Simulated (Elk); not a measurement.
# Does SrFeO3 carry moments in Elk?

Aim: find out whether SrFeO3 carries moments when they start parallel, and what they gain.

Calculated with Elk 11.2.3 (patched build); PBE with U = 4.50 eV on Fe d; all-electron APW+lo, Dirac cores, scalar-relativistic bands.

**What experiment says.**

“Neutron diffraction study of spin and charge ordering in SrFeO(3-delta)” (2012, arxiv:1207.0921) reports for SrFeO3, cubic perovskite, by single-crystal neutron diffraction (floating-zone crystal annealed at 5 kbar oxygen, 2 K): moment (ordered Fe4+ moment in helical phase I) 2.96 ± 0.012 μB.

## 1. The starting structure

The structure is cubic, space group Pm-3m (No. 221). Conventional cell: a = 3.829 Å, b = 3.829 Å, c = 3.829 Å, α = 90.00°, β = 90.00°, γ = 90.00°. Nearest to Sr lie 12 O at 2.71 Å. Nearest to Fe lie 6 O at 1.91 Å. Nearest to O lie 2 Fe at 1.91 Å and 4 Sr at 2.71 Å. Farther neighbours and most contacts between anions are not listed.

Structure file:

```cif
data_structure
_symmetry_space_group_name_H-M 'P 1'
_symmetry_Int_Tables_number 1
_cell_length_a 3.8288
_cell_length_b 3.8288
_cell_length_c 3.8288
_cell_angle_alpha 90.000
_cell_angle_beta 90.000
_cell_angle_gamma 90.000
_cell_volume 56.13
loop_
_atom_site_label
_atom_site_type_symbol
_atom_site_fract_x
_atom_site_fract_y
_atom_site_fract_z
_atom_site_occupancy
Sr1 Sr 0.00000 0.00000 0.00000 1
Fe2 Fe 0.50000 0.50000 0.50000 1
O3 O 0.00000 0.50000 0.50000 1
O4 O 0.50000 0.00000 0.50000 1
O5 O 0.50000 0.50000 0.00000 1
```

The cell comes from a database of computed structures and need not be the stable phase.

## 2. Run 1 (ferro +)

Parallel moments need no larger cell; this start tests for a ferromagnetic state only. A Hubbard term is added for the open shell, at a value in common use.

The last three numbers of an atom's line are a seed field in its sphere. It points against the wanted moment and shrinks by the factor reducebf each loop.

elk.in reads:

```
tasks
  0
  33
  73

xctype
  20

rgkmax
  7.0

nempty
  12

swidth
  0.000735

reducebf
  0.6

epsengy
  1e-05

maxscl
  100

lmaxi
  3

spinpol
  .true.

sppath
  './'

avec
  7.23540945153 0.00000000000 0.00000000000
  0.00000000000 7.23540945153 0.00000000000
  0.00000000000 0.00000000000 7.23540945153

atoms
  3
  'Sr.in'
  1
  0.0000000000 0.0000000000 0.0000000000   0.000000 0.000000 0.000000
  'Fe.in'
  1
  0.5000000000 0.5000000000 0.5000000000   0.000000 0.000000 -0.400000
  'O.in'
  3
  0.0000000000 0.5000000000 0.5000000000   0.000000 0.000000 0.000000
  0.5000000000 0.0000000000 0.5000000000   0.000000 0.000000 0.000000
  0.5000000000 0.5000000000 0.0000000000   0.000000 0.000000 0.000000

ngridk
  8 8 8

dft+u
  1 1
  2 2 0.165372 0.000000

plot3d
  0 0 0
  1 0 0
  0 1 0
  0 0 1
  20 20 20
```

Command:

```
$ OMP_NUM_THREADS=2 elk
```

Numbers of over 12 decimals in the logs are rounded to 6 here.

The log of the run:

```text
Warning(gndstate): forces or DFT+U at lmaxo under 8 : 6
  [figures from our tests cut]: type lmaxo 8 and lmaxapw 10

--- INFO.OUT ---
┌─────────────────────────┐
│ Elk code version 11.2.3 │
└─────────────────────────┘

All units are atomic (Hartree, Bohr, etc.)

┌─────────────────────────────────────────────────┐
│ Ground-state run starting from atomic densities │
└─────────────────────────────────────────────────┘

Lattice vectors :
   7.235409452       0.000000000       0.000000000
   0.000000000       7.235409452       0.000000000
   0.000000000       0.000000000       7.235409452

Reciprocal lattice vectors :
  0.8683938828       0.000000000       0.000000000
   0.000000000      0.8683938828       0.000000000
   0.000000000       0.000000000      0.8683938828

Unit cell volume      :    378.7820050
Brillouin zone volume :   0.6548627183

Muffin-tin inner radius fraction :   0.1000000000E-01

Nuclei treated as point charges

Species : 1 (Sr)
 parameters loaded from : Sr.in
 name : strontium
 nuclear charge    :   -38.00000000
 electronic charge :    38.00000000
 atomic mass :    159721.4892
 muffin-tin radius :    2.600000000
 number of radial points in muffin-tin :   1193
 inner part over the whole radius :   0.9909106339E-02
 number on inner part of muffin-tin    :    847
 approximate nuclear radius :   0.8067967193E-04
 number of mesh points to nuclear radius :    415
 atomic positions (lattice), magnetic fields (Cartesian) :
  1 :   0.00000000  0.00000000  0.00000000    0.00000000  0.00000000  0.00000000

Species : 2 (Fe)
 parameters loaded from : Fe.in
 name : iron
 nuclear charge    :   -26.00000000
 electronic charge :    26.00000000
 atomic mass :    101799.2075
 muffin-tin radius :    2.038688415
 number of radial points in muffin-tin :    993
 inner part over the whole radius :   0.9910363824E-02
 number on inner part of muffin-tin    :    697
 approximate nuclear radius :   0.7160107270E-04
 number of mesh points to nuclear radius :    335
 atomic positions (lattice), magnetic fields (Cartesian) :
  1 :   0.50000000  0.50000000  0.50000000    0.00000000  0.00000000 -0.40000000

Species : 3 (O)
 parameters loaded from : O.in
 name : oxygen
 nuclear charge    :   -8.000000000
 electronic charge :    8.000000000
 atomic mass :    29165.12205
 muffin-tin radius :    1.529016311
 number of radial points in muffin-tin :    593
 inner part over the whole radius :   0.9975473927E-02
 number on inner part of muffin-tin    :    406
 approximate nuclear radius :   0.5115538663E-04
 number of mesh points to nuclear radius :    175
 atomic positions (lattice), magnetic fields (Cartesian) :
  1 :   0.00000000  0.50000000  0.50000000    0.00000000  0.00000000  0.00000000
  2 :   0.50000000  0.00000000  0.50000000    0.00000000  0.00000000  0.00000000
  3 :   0.50000000  0.50000000  0.00000000    0.00000000  0.00000000  0.00000000

Total number of atoms per unit cell :    5
Total muffin-tin volume :    154.0357206
 ratio of muffin-tin to unit cell volume :   0.4066606083

Spin treatment :
 spin-polarised
 global magnetic field (Cartesian) :    0.000000000       0.000000000       0.000000000
 collinear magnetisation in z-direction

Number of Bravais lattice symmetries :   48
Number of crystal symmetries         :   48
Crystal has inversion symmetry
Real symmetric eigensolver will be used

k-point grid :      8     8     8
k-point offset :    0.000000000       0.000000000       0.000000000
k-point set is reduced with full crystal symmetry group
Total number of k-points :       35

Muffin-tin radius times maximum |G+k| :    7.000000000
 using average radius
Maximum |G+k| for APW functions       :    3.793734710
Maximum (1/2)|G+k|²                   :    7.196211524
Maximum |G| for potential and density :    12.00000000
Constant for pseudocharge density :    8
 order of it for each species :   15  15  15
 order of it for pair densities of each species (exact exchange by exxq0 0: 15) :   15  12   5
Radial integration step length :    1

G-vector grid sizes :     28    28    28
Number of G-vectors :    11067

Maximum angular momentum used for
 APW functions            :    8
 outer part of muffin-tin :    6
 inner part of muffin-tin :    3

Total nuclear charge    :   -88.00000000
Total core charge       :    44.00000000
Total valence charge    :    44.00000000
Total excess charge     :    0.000000000
Total electronic charge :    88.00000000

Effective Wigner radius, rₛ :    1.009111957

Number of empty states         :     60
Total number of valence states :    166
Total number of core states    :     44

Third-order local-orbitals added for an l without core states : T
Total number of local-orbitals :     55

Exchange-correlation functional :     20     0     0
 Perdew-Burke-Ernzerhof, Phys. Rev. Lett. 77, 3865 (1996)
 gradient requirement :    1
 generalised gradient approximation (GGA)

DFT+U calculation
 fully localised limit (FLL)
 see Phys. Rev. B 52, R5467 (1995)
 species : 2 (Fe), l = 2, U =   0.16537200, J =   0.00000000

Smearing type :    3
 Fermi-Dirac
Smearing width :   0.7350000000E-03
Effective electronic temperature (K) :    232.0946432

Mixing type :    3
 Broyden mixing, J. Phys. A: Math. Gen. 17, L317 (1984)

Kohn-Sham potential initialised from atomic data

┌──────────────────────────────┐
│ Self-consistent loop started │
└──────────────────────────────┘

┌─────────────────┐
│ Loop number : 1 │
└─────────────────┘

Energies :
 Fermi                       :     0.170903
 sum of occupied eigenvalues :     -2727.6980263952
 electron kinetic            :      4785.9981544093
 core electron kinetic       :      4553.6179110570
 Coulomb                     :     -9278.3260847402
 Coulomb potential           :     -7274.7251008810
 nuclear-nuclear             :     -659.97597515106
 electron-nuclear            :     -9977.6112926103
 Hartree                     :      1359.2611830212
 Madelung                    :     -5640.9635342996
 xc potential                :     -238.79362179152
 xc effective B-field        :    -0.246789
 external B-field            :      0.000000
 exchange                    :     -182.90257456340
 correlation                 :     -3.907057
 DFT+U                       :     0.265071
 electron entropic           :    -0.93381622851839E-04
 total energy                :     -4678.8725843565
 (external B-field energy excluded from total)

Density of states at Fermi energy :    53.65472999
 (states/Hartree/unit cell)

Estimated indirect band gap :   0.1334140198E-02
 from k-point 7 to k-point 8
Estimated direct band gap   :   0.4574178508E-02
 at k-point 6

Charges :
 core                        :    44.00000000
[...]
atom 3                    :   0.5976515019E-01
 total in muffin-tins        :    3.495649868
 total moment                :    3.718154419

┌─────────────────┐
│ Loop number : 2 │
└─────────────────┘

Energies :
 Fermi                       :     0.176854
 sum of occupied eigenvalues :     -2727.8931226098
 electron kinetic            :      4782.3562882286
 core electron kinetic       :      4551.0208107232
 Coulomb                     :     -9278.8016227465
 Coulomb potential           :     -7274.7485704348
 nuclear-nuclear             :     -659.97597515106
 electron-nuclear            :     -9978.5334729918
 Hartree                     :      1359.7078253964
 Madelung                    :     -5641.4273375291
 xc potential                :     -234.93643584486
 xc effective B-field        :    -0.305373
 external B-field            :      0.000000
 exchange                    :     -182.98744787021
 correlation                 :     -3.903299
 DFT+U                       :     0.281087
 electron entropic           :    -0.94147366324277E-04
 total energy                :     -4683.0550878198
 (external B-field energy excluded from total)

Density of states at Fermi energy :    59.17949606
 (states/Hartree/unit cell)

Estimated indirect band gap :   0.2682557450E-03
 from k-point 5 to k-point 27
Estimated direct band gap   :   0.3274392062E-01
 at k-point 20

Charges :
 core                        :    44.00000000
 valence                     :    44.00000000
 interstitial                :    6.879329863
 muffin-tins (core leakage)
  species : 1 (Sr)
   atom 1                    :    35.92502954     (  0.2925692107E-04)
  species : 2 (Fe)
   atom 1                    :    22.91185319     ( -0.2164174600E-06)
  species : 3 (O)
   atom 1                    :    7.427929136     ( -0.9053165773E-08)
   atom 2                    :    7.427929136     ( -0.9053165773E-08)
   atom 3                    :    7.427929136     ( -0.9053165773E-08)
 total in muffin-tins        :    81.12067014
 total calculated charge     :    87.99954129
 total charge                :    88.00000000
 error                       :   0.4587148439E-03

Moments :
 interstitial                :   0.2134604832
 muffin-tins
  species : 1 (Sr)
   atom 1                    :   0.4623019732E-02
  species : 2 (Fe)
   atom 1                    :    3.685050440
  species : 3 (O)
   atom 1                    :   0.3226596814E-01
   atom 2                    :   0.3226596814E-01
   atom 3                    :   0.3226596814E-01
 total in muffin-tins        :    3.786471364
 total moment                :    3.999931847

RMS change in Kohn-Sham potential (target) :    2.912995720     (  0.1000000000E-05)
Absolute change in total energy (target)   :    4.182503463     (  0.1000000000E-04)

[... loops 3 to 23 left out ...]

┌──────────────────┐
│ Loop number : 24 │
└──────────────────┘

Energies :
 Fermi                       :     0.256123
 sum of occupied eigenvalues :     -2717.9679601683
 electron kinetic            :      4790.8497245206
 core electron kinetic       :      4552.9571310821
 Coulomb                     :     -9282.7079452560
 Coulomb potential           :     -7265.9563329213
 nuclear-nuclear             :     -659.97597515106
 electron-nuclear            :     -9994.9618134402
 Hartree                     :      1372.2298433353
 Madelung                    :     -5649.7297787953
 xc potential                :     -242.55971971019
 xc effective B-field        :    -0.301632
 external B-field            :      0.000000
 exchange                    :     -183.00710068901
 correlation                 :     -3.927719
 DFT+U                       :     0.352256
 electron entropic           :    -0.12268617405228E-04
 total energy                :     -4678.4407968679
 (external B-field energy excluded from total)

Density of states at Fermi energy :    5.538953110
 (states/Hartree/unit cell)

Estimated indirect band gap :   0.4166058866E-02
 from k-point 9 to k-point 18
Estimated direct band gap   :   0.1954159813E-01
 at k-point 31

Charges :
 core                        :    44.00000000
 valence                     :    44.00000000
 interstitial                :    7.194888672
 muffin-tins (core leakage)
  species : 1 (Sr)
   atom 1                    :    36.03303377     (  0.2842160384E-04)
  species : 2 (Fe)
   atom 1                    :    23.95473325     ( -0.2164206894E-06)
  species : 3 (O)
   atom 1                    :    6.939114770     ( -0.2376450592E-08)
   atom 2                    :    6.939114770     ( -0.2376450592E-08)
   atom 3                    :    6.939114770     ( -0.2376450592E-08)
 total in muffin-tins        :    80.80511133
 total calculated charge     :    87.99970125
 total charge                :    88.00000000
 error                       :   0.2987522012E-03

Moments :
 interstitial                :   0.1365124624
 muffin-tins
  species : 1 (Sr)
   atom 1                    :   0.8993670290E-02
  species : 2 (Fe)
   atom 1                    :    3.691711468
  species : 3 (O)
   atom 1                    :   0.5425682286E-01
   atom 2                    :   0.5425682286E-01
   atom 3                    :   0.5425682286E-01
 total in muffin-tins        :    3.863475607
 total moment                :    3.999988069

RMS change in Kohn-Sham potential (target) :   0.7090480106E-06 (  0.1000000000E-05)
Absolute change in total energy (target)   :   0.4225184966E-05 (  0.1000000000E-04)

Convergence targets achieved

┌──────────────────┐
│ Loop number : 25 │
└──────────────────┘

Energies :
 Fermi                       :     0.256123
 sum of occupied eigenvalues :     -2717.9679481671
 electron kinetic            :      4790.8497106274
 core electron kinetic       :      4552.9571377291
 Coulomb                     :     -9282.7079208536
 Coulomb potential           :     -7265.9563567965
 nuclear-nuclear             :     -659.97597515106
 electron-nuclear            :     -9994.9617407622
 Hartree                     :      1372.2297950596
 Madelung                    :     -5649.7297424554
 xc potential                :     -242.55967075475
 xc effective B-field        :    -0.301631
 external B-field            :      0.000000
 exchange                    :     -183.00709884250
 correlation                 :     -3.927719
 DFT+U                       :     0.352256
 electron entropic           :    -0.12268900392770E-04
 total energy                :     -4678.4407848438
 (external B-field energy excluded from total)

Density of states at Fermi energy :    5.539124989
 (states/Hartree/unit cell)

Estimated indirect band gap :   0.4165994261E-02
 from k-point 9 to k-point 18
Estimated direct band gap   :   0.1954197024E-01
 at k-point 31

Charges :
 core                        :    44.00000000
 valence                     :    44.00000000
 interstitial                :    7.194888472
 muffin-tins (core leakage)
  species : 1 (Sr)
   atom 1                    :    36.03303370     (  0.2842160257E-04)
  species : 2 (Fe)
   atom 1                    :    23.95473051     ( -0.2164210500E-06)
  species : 3 (O)
   atom 1                    :    6.939115774     ( -0.2376018937E-08)
   atom 2                    :    6.939115774     ( -0.2376018937E-08)
   atom 3                    :    6.939115774     ( -0.2376018937E-08)
 total in muffin-tins        :    80.80511153
 total calculated charge     :    87.99970125
 total charge                :    88.00000000
 error                       :   0.2987524528E-03

Moments :
 interstitial                :   0.1365128484
 muffin-tins
  species : 1 (Sr)
   atom 1                    :   0.8993644916E-02
  species : 2 (Fe)
   atom 1                    :    3.691708328
  species : 3 (O)
   atom 1                    :   0.5425774423E-01
   atom 2                    :   0.5425774423E-01
   atom 3                    :   0.5425774423E-01
 total in muffin-tins        :    3.863475206
 total moment                :    3.999988054

┌──────────────────────────────┐
│ Self-consistent loop stopped │
└──────────────────────────────┘

Warning : forces or DFT+U at lmaxo under 8 : 6

Wrote STATE.OUT
```

Run time: 8.2 min. Hardware: 2 threads of Arm Neoverse V2, shared host; peak memory 0.26 GiB; 16 min of CPU time.

Spin moment in the muffin-tin sphere by atom:

```
atom  spin moment in the muffin-tin sphere (μB)
 Sr1                                       0.01
 Fe2                                       3.69
  O3                                       0.05
  O4                                       0.05
  O5                                       0.05
```

Numbers from this step:

```
density of states at the Fermi level : 0.2036 states/eV/cell
moment between the spheres           : 0.1365 μB
magnetization                        : 4.000 μB
final state                          : ferromagnetic
```

After 25 cycles the largest moment stands at 3.69 μB.

(Continued in part 2 of 2.)

[Logs and program files are shortened in this print: banners, set-up blocks, solver, clock and traceback lines can be left out without a mark of their own.]

[Logs are printed without paths, hosts, clocks, repeated set-up lines and the standing remarks that a program may print on its own settings, such as how far it seeks lower states.]

[Hosts, paths, dates, database ids (printed as entryN), source tags and the programs' standing remarks are cut or masked in the printed files.]

[Where a cell is said to come from a database of computed structures, the database is the Materials Project.]
